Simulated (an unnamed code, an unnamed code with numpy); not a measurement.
# Th3N4: gap and masses at several levels of theory

Which level of theory is worth its cost for the band edges of Th3N4?

Main program and level: unnamed code; DFT PBEsol, scalar-relativistic, plane waves, PAW, in the first sound run; inputs show where later runs differ.

Report form: the programs' logs are mostly left out.

In doubt: masses and optical values from hybrid runs of this build are listed as unsure (step 5), which bears on masses.

## Step 1: Set-up

Symmetry: R-3m, No. 166, trigonal system. Conventional cell: a = 3.875 Å, b = 3.875 Å, c = 27.390 Å, α = 90.00°, β = 90.00°, γ = 120.00°. Nearest to Th lie 6 N at 2.53 Å. Nearest to Th lie 7 N at 2.31 to 2.91 Å. Nearest to N lie 6 Th at 2.53 to 2.91 Å. N has 4 Th at 2.31 to 2.47 Å nearest. Farther neighbours and most contacts between anions are not listed.

Structure file:

```
Th N
1.0
     1.93750    1.11862    9.13000
    -1.93750    1.11862    9.13000
     0.00000   -2.23723    9.13000
Th N
3 4
Direct
  0.00000 0.00000 0.00000
  0.22210 0.22210 0.22210
  0.77790 0.77790 0.77790
  0.37660 0.37660 0.37660
  0.62340 0.62340 0.62340
  0.13200 0.13200 0.13200
  0.86800 0.86800 0.86800
```

## Step 2: The cell as tabulated

The cell keeps its given size, so that the results do not carry the functional's error in volume. The ions relax in it.

The input, input.yaml:

```yaml
crystal:
  lattice:
    - [1.9375, 1.118616, 9.13]
    - [-1.9375, 1.118616, 9.13]
    - [0.0, -2.237232, 9.13]
  atoms:
    - { symbol: Th, position: [1.0, 0.0, 0.0] }
    - { symbol: Th, position: [0.2221, 0.2221, 0.2221] }
    - { symbol: Th, position: [0.7779, 0.7779, 0.7779] }
    - { symbol: "N", position: [0.3766, 0.3766, 0.3766] }
    - { symbol: "N", position: [0.6234, 0.6234, 0.6234] }
    - { symbol: "N", position: [0.132, 0.132, 0.132] }
    - { symbol: "N", position: [0.868, 0.868, 0.868] }
kpoints:
  mp_grid: { grid: [9, 9, 9] }
hamiltonian:
  xc: pbesol
scf:
  occupations: { method: gaussian, width: 0.02 }
output:
  forces: true
  stress: true
  eigenvalues: true
  populations: true
  write_density: true
  write_potential: true
  elf: true
  volumetric_format: npy
relax:
  adjacent_minimum: "off"
  f_tol: 0.001
  max_steps: 60
```

Launch:

```sh
$ dft run input.yaml --threads 4 --pin off --max-ram 9216MiB --backend cpu --events-out ev --progress --plain --runs-dir out
```

Wall time 32 s (4 threads of Intel Xeon 6975P-C (Granite Rapids), shared host); peak memory 0.72 GiB.

Relaxation path:

| step | energy less that of the first step (eV) | largest force component (eV/Å) |
| --- | --- | --- |
| 1 | 0.0000 | 0.1497 |
| 2 | -0.0011 | 0.1558 |
| 3 | -0.0039 | 0.0490 |
| 4 | -0.0039 | 0.0765 |
| 5 | -0.0042 | 0.0055 |
| 6 | -0.0042 | 0.0002 |
| 7 | -0.0042 | 0.0002 |

Forces are held to the 12 operations that the run works with; a distortion that breaks them can't arise in this run.

The atoms that moved most (Å):

| atom | dx | dy | dz | length |
| --- | --- | --- | --- | --- |
| N7 | 0.000 | 0.000 | -0.020 | 0.020 |
| N6 | 0.000 | 0.000 | 0.020 | 0.020 |
| Th2 | 0.000 | 0.000 | -0.010 | 0.010 |
| Th3 | 0.000 | 0.000 | 0.010 | 0.010 |
| N5 | 0.000 | 0.000 | -0.007 | 0.007 |
| N4 | 0.000 | 0.000 | 0.007 | 0.007 |

This step gave:

```yaml
free_energy: -40694.0228 eV
pressure: -3.998 GPa
energy_per_atom: -5813.4318 eV
volume_per_atom: 16.96 Å³/atom
vbm_k: 0, 0.3333, -0.3333
cbm_k: 0.1111, -0.3333, -0.3333
gap_on_the_ground_state_mesh: 1.408 eV
direct_gap_on_the_ground_state_mesh: 1.837 eV
```

The relaxation ends 0.6 meV an atom lower, with a largest force component of 1.5e-4 eV/Å.

## Step 3: Effective masses

The curvature is taken from levels at small steps around each extremum, in 13 directions and at two step lengths.

The input, input.yaml:

```yaml
crystal:
  lattice:
    - [1.9374998731, 1.1186160733, 9.13]
    - [-1.9374998731, 1.1186160733, 9.13]
    - [0.0, -2.2372321466, 9.13]
  atoms:
    - { symbol: Th, position: [1.0, 0.0, 0.0] }
    - { symbol: Th, position: [0.2217405447, 0.2217405447, 0.2217405447] }
    - { symbol: Th, position: [0.7782594553, 0.7782594553, 0.7782594553] }
    - { symbol: "N", position: [0.3768617915, 0.3768617915, 0.3768617915] }
    - { symbol: "N", position: [0.6231382085, 0.6231382085, 0.6231382085] }
    - { symbol: "N", position: [0.1327483166, 0.1327483166, 0.1327483166] }
    - { symbol: "N", position: [0.8672516834, 0.8672516834, 0.8672516834] }
kpoints:
  mp_grid: { grid: [9, 9, 9] }
hamiltonian:
  xc: pbesol
scf:
  occupations: { method: gaussian, width: 0.01 }
  n_extra_bands: 13
output:
  eigenvalues: true
  eigenstates:
    kpoints:
      - [0.0, -0.5, -0.5]
      - [0.002466901, -0.502466901, -0.5]
      - [0.001424266, -0.498575734, -0.502848532]
      - [0.011624677, -0.488375323, -0.488375323]
      - [0.002751471, -0.500737254, -0.502014217]
      - [0.000737254, -0.502751471, -0.497985783]
      - [0.009964251, -0.493524475, -0.491780112]
      - [-0.006475525, -0.509964251, -0.508219888]
      [... 151 more points cut here ...]
checkpoint:
  read: start.run
  write: ck
  compress: false
  write_wavefunctions: false
  write_every: 100000
```

Run time: 8.1 s. Hardware: 4 threads; peak memory 0.71 GiB.

This step gave:

| Quantity | Value |
| --- | --- |
| gap | 1.388 eV |
| least direct gap at the extrema | 1.825 eV |

Principal masses from central differences at 0.008 and 0.03 1/Å; none where several bands meet, where no mass tensor could be fitted or where the gap at the point is too small for a parabola. Band extrema:

| band | point | k1 | k2 | k3 | valleys in the zone | degeneracy | E - E_VBM (eV) | direct gap there (eV) | m1 (m_e) | m2 (m_e) | m3 (m_e) | DOS mass of one valley (m_e) | conductivity mass (m_e) | non-parabolicity (1/eV) |
| --- | --- | --- | --- | --- | --- | --- | --- | --- | --- | --- | --- | --- | --- | --- |
| conduction | F | 0 | -0.5 | -0.5 | 3 | 1 | 1.388 | 2.092 | 0.499 | 0.703 | 4.42 | 1.16 | 0.821 | - |
| valence | (0,-0.66,-0.34) | 0 | 0.3405 | -0.3405 | 6 | 1 | 0 | 1.825 | 0.613 | 0.892 | 15.8 | 2.05 | 1.07 | - |
| valence | Γ | 0 | 0 | 0 | 1 | 1 | -0.6009 | 2.329 | 0.484 | 1.03 | 1.04 | 0.803 | 0.75 | - |

The refined gap is 1.388 eV, 19 meV under the value on the ground-state mesh, which misses an extremum. Spin–orbit coupling is left out, and with these heavy atoms it can move the edges and change the masses.

## Step 4: Self-consistent run, HSE06

This step: DFT HSE06, scalar-relativistic, plane waves, PAW (unnamed code).

The input, input.yaml:

```yaml
crystal:
  lattice:
    - [1.9374998731, 1.1186160733, 9.13]
    - [-1.9374998731, 1.1186160733, 9.13]
    - [0.0, -2.2372321466, 9.13]
  atoms:
    - { symbol: Th, position: [1.0, 0.0, 0.0] }
    - { symbol: Th, position: [0.2217405447, 0.2217405447, 0.2217405447] }
    - { symbol: Th, position: [0.7782594553, 0.7782594553, 0.7782594553] }
    - { symbol: "N", position: [0.3768617915, 0.3768617915, 0.3768617915] }
    - { symbol: "N", position: [0.6231382085, 0.6231382085, 0.6231382085] }
    - { symbol: "N", position: [0.1327483166, 0.1327483166, 0.1327483166] }
    - { symbol: "N", position: [0.8672516834, 0.8672516834, 0.8672516834] }
kpoints:
  mp_grid: { grid: [6, 6, 6] }
hamiltonian:
  xc: hse06
scf:
  occupations: { method: gaussian, width: 0.01 }
output:
  forces: true
  stress: true
  eigenvalues: true
  populations: true
```

The job ended after 1.9 min (4 threads; peak memory 5.1 GiB; 6.4 min of CPU time).

This step gave:

| Item | Value |
| --- | --- |
| free energy | -41254.9829 eV |
| pressure | -1.995 GPa |
| energy per atom | -5893.5690 eV |
| CBM k | 0, -0.5, -0.5 |
| gap on the ground-state mesh | 2.412 eV |
| direct gap on the ground-state mesh | 2.884 eV |

At this level the gap is 2.41 eV on the k-mesh of the self-consistent run, which can miss the band edges.

## Step 5: Hybrid levels at the extrema, HSE06

Exact exchange costs far more for each k-point, so these levels are solved only at the extrema found before and at a few neighbours for the electron mass.

Changes to input.yaml since step 4:

```diff
@@ -19,6 +19,15 @@
   occupations: { method: gaussian, width: 0.01 }
+  n_extra_bands: 7
 output:
-  forces: true
-  stress: true
   eigenvalues: true
-  populations: true
+  eigenstates:
+    kpoints:
+      - [0.0, -0.5, -0.5]
+      - [0.0, 0.340527035, -0.340527035]
+      - [0.0, 0.0, 0.0]
+      - [0.040760071, -0.469171215, -0.469264152]
+      - [-0.000193554, -0.490885203, -0.509386727]
+      - [-0.018788125, -0.531319658, -0.53133068]
+      - [-0.040760071, -0.530828785, -0.530735848]
+      - [0.000193554, -0.509114797, -0.490613273]
+      - [0.018788125, -0.468680342, -0.46866932]
```

Elapsed: 5.3 min, on 4 threads; peak memory 5.6 GiB; 19 min of CPU time.

Numbers from this step:

```yaml
gap: 2.411 eV
```

From the run's Fermi level; bands 1 to 28 are filled. Levels at the listed points:

| k1 | k2 | k3 | band 26 (eV) | band 27 (eV) | band 28 (eV) | band 29 (eV) | band 30 (eV) | band 31 (eV) |
| --- | --- | --- | --- | --- | --- | --- | --- | --- |
| 0 | -0.5 | -0.5 | -2.198 | -1.991 | -1.99 | 1.206 | 2.712 | 3.04 |
| 0 | 0.3405 | -0.3405 | -2.494 | -2.013 | -1.205 | 1.667 | 2.239 | 2.618 |
| 0 | 0 | 0 | -2.347 | -2.347 | -1.731 | 1.738 | 2.184 | 2.187 |
| 0.0408 | -0.4692 | -0.4693 | -2.214 | -1.989 | -1.985 | 1.214 | 2.709 | 3.041 |
| -2.00e-4 | -0.4909 | -0.5094 | -2.183 | -1.999 | -1.992 | 1.211 | 2.707 | 3.041 |
| -0.0188 | -0.5313 | -0.5313 | -2.203 | -1.992 | -1.992 | 1.207 | 2.713 | 3.042 |
| -0.0408 | -0.5308 | -0.5307 | -2.214 | -1.989 | -1.985 | 1.214 | 2.709 | 3.041 |
| 2.00e-4 | -0.5091 | -0.4906 | -2.183 | -1.999 | -1.992 | 1.211 | 2.707 | 3.041 |
| 0.0188 | -0.4687 | -0.4687 | -2.203 | -1.992 | -1.992 | 1.207 | 2.713 | 3.042 |

The gap goes from 1.39 eV at the first level to 2.41 eV, as exact exchange lowers the filled states against the empty ones.

## Step 6: The levels side by side

This step: a comparison of the levels above (unnamed code with numpy post-processing).

Conductivity masses. Electrons: from the curvature at the edge. Holes: thermal values at 300 K, over all valleys and branches. Hybrid rows hold curvatures from a few points. CPU times add up the ground-state, band and mass runs of each level on shared hosts; where the first level's ground state is a relaxation, they do not compare like with like.

| level | gap (eV) | VBM | CBM | electron conductivity mass (mₑ) | hole conductivity mass (mₑ) | CPU (s) |
| --- | --- | --- | --- | --- | --- | --- |
| PBEsol, PAW | 1.388 | k = (0, -0.66, -0.34) | F | 0.821 | 1.1 | 226 |
| HSE06, PAW | 2.411 | Γ–S2 at 1.00 | F | 0.764 | - | 1534 |

## Step 7: Summary of results

```json
{
  "PBEsol, PAW": "gap 1.39 eV, k = (0, -0.66, -0.34) to F, electron conductivity mass 0.821 mₑ",
  "HSE06, PAW": "gap 2.41 eV, Γ–S2 at 1.00 to F, electron conductivity mass 0.764 mₑ"
}
```

**Reading.** The electron mass moves less than the gap (0.76 to 0.82 mₑ), so the choice among these levels matters little for it. The hybrid's mass rests on level differences of a few meV at one step length, so it is rough. At the common cell the levels leave pressures from -4.0 to -2.0 GPa; each relaxed on its own would give another gap. All levels share one cell, so the differences come from the level of theory, and a little from the coarser k-mesh of the hybrid.

[Launcher and loader lines and one remark on files are left out of these logs.]

[Logs are printed without paths, hosts, clocks, repeated set-up lines and the standing remarks that a program may print on its own settings, such as how far it seeks lower states.]

[Hosts, paths, dates, database ids (printed as entryN), source tags and the programs' standing remarks are cut or masked in the printed files.]
